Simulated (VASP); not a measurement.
# Sodium iodide: the gap opening lost when HSE screens long-range exchange

A global hybrid functional such as PBE0 opens the band gap of an insulator by mixing in exact exchange at all distances. HSE keeps exact exchange at short range only. The gap of a solid then usually settles on a coarser k mesh, and this is where computing time can be saved; on equal meshes HSE need not be the cheaper of the two. In return, part of the opening is given up. For a wide-gap ionic crystal such as rock-salt NaI, it is useful to know the size of that part before choosing between the two.

## The gap and the share of exchange

Let h₀ be the PBE Hamiltonian, V̂ₓ the exact-exchange operator and vₓ the PBE exchange potential. In generalised Kohn–Sham theory the hybrid with share α obeys

[h₀ + α(V̂ₓ − vₓ)] φₙ = εₙ φₙ

To first order, each level moves in proportion to α, through the expectation value of V̂ₓ − vₓ and through the response of the density. As long as the orbitals change little, the gap is therefore close to linear:

E_g(α) = E_g(0) + α dE_g/dα

## The long-range part

HSE divides the Coulomb interaction as

1/r = erfc(ωr)/r + erf(ωr)/r

and replaces exact exchange by its semilocal form in the second term. Putting u = rt in the integral that defines the error function gives

w(r) = erf(ωr)/r = (2/√π) ∫₀^ω exp(−r²t²) dt

For ωr ≪ 1 the exponential is 1, and w becomes the constant c = 2ω/√π.

With K = e²/4πε₀ and the same-spin density matrix ρ(r,r′) = Σᵢ φᵢ(r)φᵢ*(r′), summed over filled states, long-range exchange acts as

(V̂ₓᴸᴿφₙ)(r) = −K ∫ ρ(r,r′) w(|r−r′|) φₙ(r′) d³r′

If w = c, the integral projects φₙ onto the filled states. A filled level is lowered by Kc and an empty one stays where it is. With share α, the gap therefore gains

Lᵐᵃˣ = αK · 2ω/√π

This is also an upper bound for fixed orbitals. The function exp(−r²t²) is a sum of plane waves with positive weights that add up to 1. For each plane wave, the exchange term of level n is −Σᵢ|⟨φᵢ|exp(−iq·r)|φₙ⟩|², which lies between −1 and 0. The difference between the two edges cannot exceed 1. The semilocal replacement in HSE is neglected here, on the ground that it shifts both edges nearly alike.

## A hole of finite size

For level n, let pₙ(s) be the integral of φₙ*(r)ρ(r,r′)φₙ(r′) over all pairs of points with separation s = r − r′. It integrates to 1 for the valence edge and to 0 for the conduction edge, so the difference p = p_v − p_c integrates to 1. We model it by a Gaussian of width σ along each axis:

p(s) = (2πσ²)^(−3/2) exp(−s²/2σ²)

The mean of exp(−s²t²) is a product of three equal one-dimensional integrals, (1 + 2σ²t²)^(−3/2). The remaining integral is elementary:

⟨w⟩ = (2/√π) ∫₀^ω (1 + 2σ²t²)^(−3/2) dt = (2ω/√π)/√(1 + 2ω²σ²)

The share of the largest loss that occurs is thus q = 1/√(1 + 2ω²σ²), and the loss grows more slowly than ω once ωσ is no longer small.

## Numbers for NaI

The starting structure came from the Crystallography Open Database. All gaps below are computed.

| quantity | symbol | value | unit | origin |
| --- | --- | --- | --- | --- |
| k-point mesh of the calculation | k | 4×4×4 | – | setting of the run |
| k-point mesh of the PBE run | k_0 | 6×6×6 | – | setting of the run |
| band edges (direct gap): valence top, conduction bottom (fractional k) | k_v, k_c | (0, 0, 0), (0, 0, 0) | – | computed [1] |
| PBE gap | E_g(0) | 3.639 | eV | computed [1] |
| share of exact exchange in the global hybrid | α_g | 0.25 | – | setting of the run |
| gap of that global hybrid | E_g(α_g) | 5.336 | eV | computed [2] |
| share of short-range exact exchange in HSE | α | 0.25 | – | setting of the run |
| range parameter of HSE06 | ω_6 | 0.2 | 1/Å | setting of the run |
| computed HSE06 gap, used from here on to size the hole | E_g^HSE06 | 4.671 | eV | computed [3] |
| electronic dielectric constant, mean (field response) | ε_∞ | 3.452 | – | computed [4] |
| functional and k mesh of the field response | k_ε | LDA, 8×8×8 | – | setting of the run |

[1] Computed: VASP 6.6.1, plane waves and PAW, Kohn-Sham DFT, PBE.

[2] Computed: VASP 6.6.1, plane waves and PAW, Kohn-Sham DFT, PBE0.

[3] Computed: VASP 6.6.1, plane waves and PAW, Kohn-Sham DFT, HSE06.

[4] Computed: VASP 6.6.1, plane waves and PAW, Kohn-Sham DFT, LDA.

Constants: e^2/4πε_0 = 14.4 eV Å; a_B = 0.52918 Å.

The slope follows from the PBE and PBE0 gaps:

dE_g/dα = (5.336 − 3.639) eV / 0.2500 = 6.788 eV

At HSE's share the global hybrid has the gap

E_g = 3.639 eV + 0.2500 × 6.788 eV = 5.336 eV

This is the PBE0 gap again, because the two shares are equal; linearity is not tested, and the PBE gap drops out of the loss.

The largest loss is

L₆ᵐᵃˣ = 0.2500 × 14.4 eV Å × 2 × 0.2 Å⁻¹ / √π = 0.8124 eV

which puts the HSE06 gap at

5.336 eV − 0.8124 eV = 4.524 eV

The computed HSE06 gap now serves to size the hole:

q = (5.336 − 4.671) eV / 0.8124 eV = 0.819

σ = √[(1/0.819² − 1)/2] / 0.2 Å⁻¹ = 2.5 Å

This is 4.7 Bohr radii. Since σ is fitted to the HSE06 gap, putting it back into the formula would return that gap by construction.

Removing long-range exchange altogether is itself a choice. In a crystal, the electrons screen the interaction between distant charges to 1/ε∞ of its bare strength, which suggests a global hybrid with that share:

E_g = 3.639 eV + 6.788 eV / 3.452 = 5.605 eV

The share is only slightly above that of PBE0, so the linear law is hardly stretched. LDA commonly makes ε∞ too large, but nothing here shows by how much in NaI. The opening in this formula is 6.788 / 3.452 = 1.966 eV, so an excess of 10 % would make the gap too small by 0.10 × 1.966 = 0.197 eV. A larger excess would cost more, and correcting it would take the share further from that of PBE0. Any k-mesh error in the PBE0 gap enters as well, multiplied by 1 / (0.25 × 3.452) = 1.16. It is not an optical onset, since excitons, zero-point motion and the spin–orbit splitting of the iodide valence states are absent.

| quantity | model | reference value | unit | model less reference |
| --- | --- | --- | --- | --- |
| HSE06 gap with the largest loss, against the HSE06 calculation | 4.524 | 4.671 (a) | eV | −0.15 (−3.1 %) |

(a) Full calculation, as in [3].

## What the difference contains

PBE0 opens the PBE gap by 1.697 eV. The constant-interaction estimate says that just under half of this is lost in HSE06; the full calculations give a loss of 0.665 eV, about two fifths. The estimate overstates the loss, as an upper bound should, and its HSE06 gap is 0.15 eV too low.

The finite range of exchange has the right sign, and ωσ is about 0.5, so the constant limit is not strictly reached. Yet σ = 2.5 Å seems wide for an ionic crystal whose upper valence states sit mainly on iodide ions. A hole half as wide would reduce the largest loss by only about 0.05 eV, leaving roughly 0.1 eV to other causes.

Two of these can be argued to act in the same direction. The long-range exact-exchange operator, taken by itself, also lowers the conduction edge somewhat, an effect that the fitted σ absorbs. The semilocal exchange that replaces it in HSE should be slightly deeper at the dense iodide ions than for the more spread-out conduction state, and so should keep a little of the opening.

The k mesh may act either way. Unscreened exchange converges slowly, and on the 4×4×4 mesh the treatment of the Coulomb singularity enters the PBE0 gap. An error of 0.1 eV there would change q by about 0.12 and σ by about 1 Å. The loss of roughly two fifths is therefore much better determined than the width of the hole, which should not be read as a measure of covalency in NaI without a denser mesh.

Measured cost of this study's runs, whether or not they are used above (VASP, NaI, 2 atoms, cutoff 350 eV), all on 4 MPI ranks of Intel Xeon Platinum 8259CL at 2.50GHz (Skylake/Cascade Lake), shared host:

| run | level | k-mesh | wall time |
| --- | --- | --- | --- |
| relaxation of atoms | LDA | 6×6×6 | 4 s |
| SCF and bands | PBE | 6×6×6 | 19 s |
| SCF and bands | HSE06 | 4×4×4 | 4.3 min |
| dielectric response | LDA | 8×8×8 | 64 s |
| SCF and bands | PBE0 | 4×4×4 | 3.8 min |
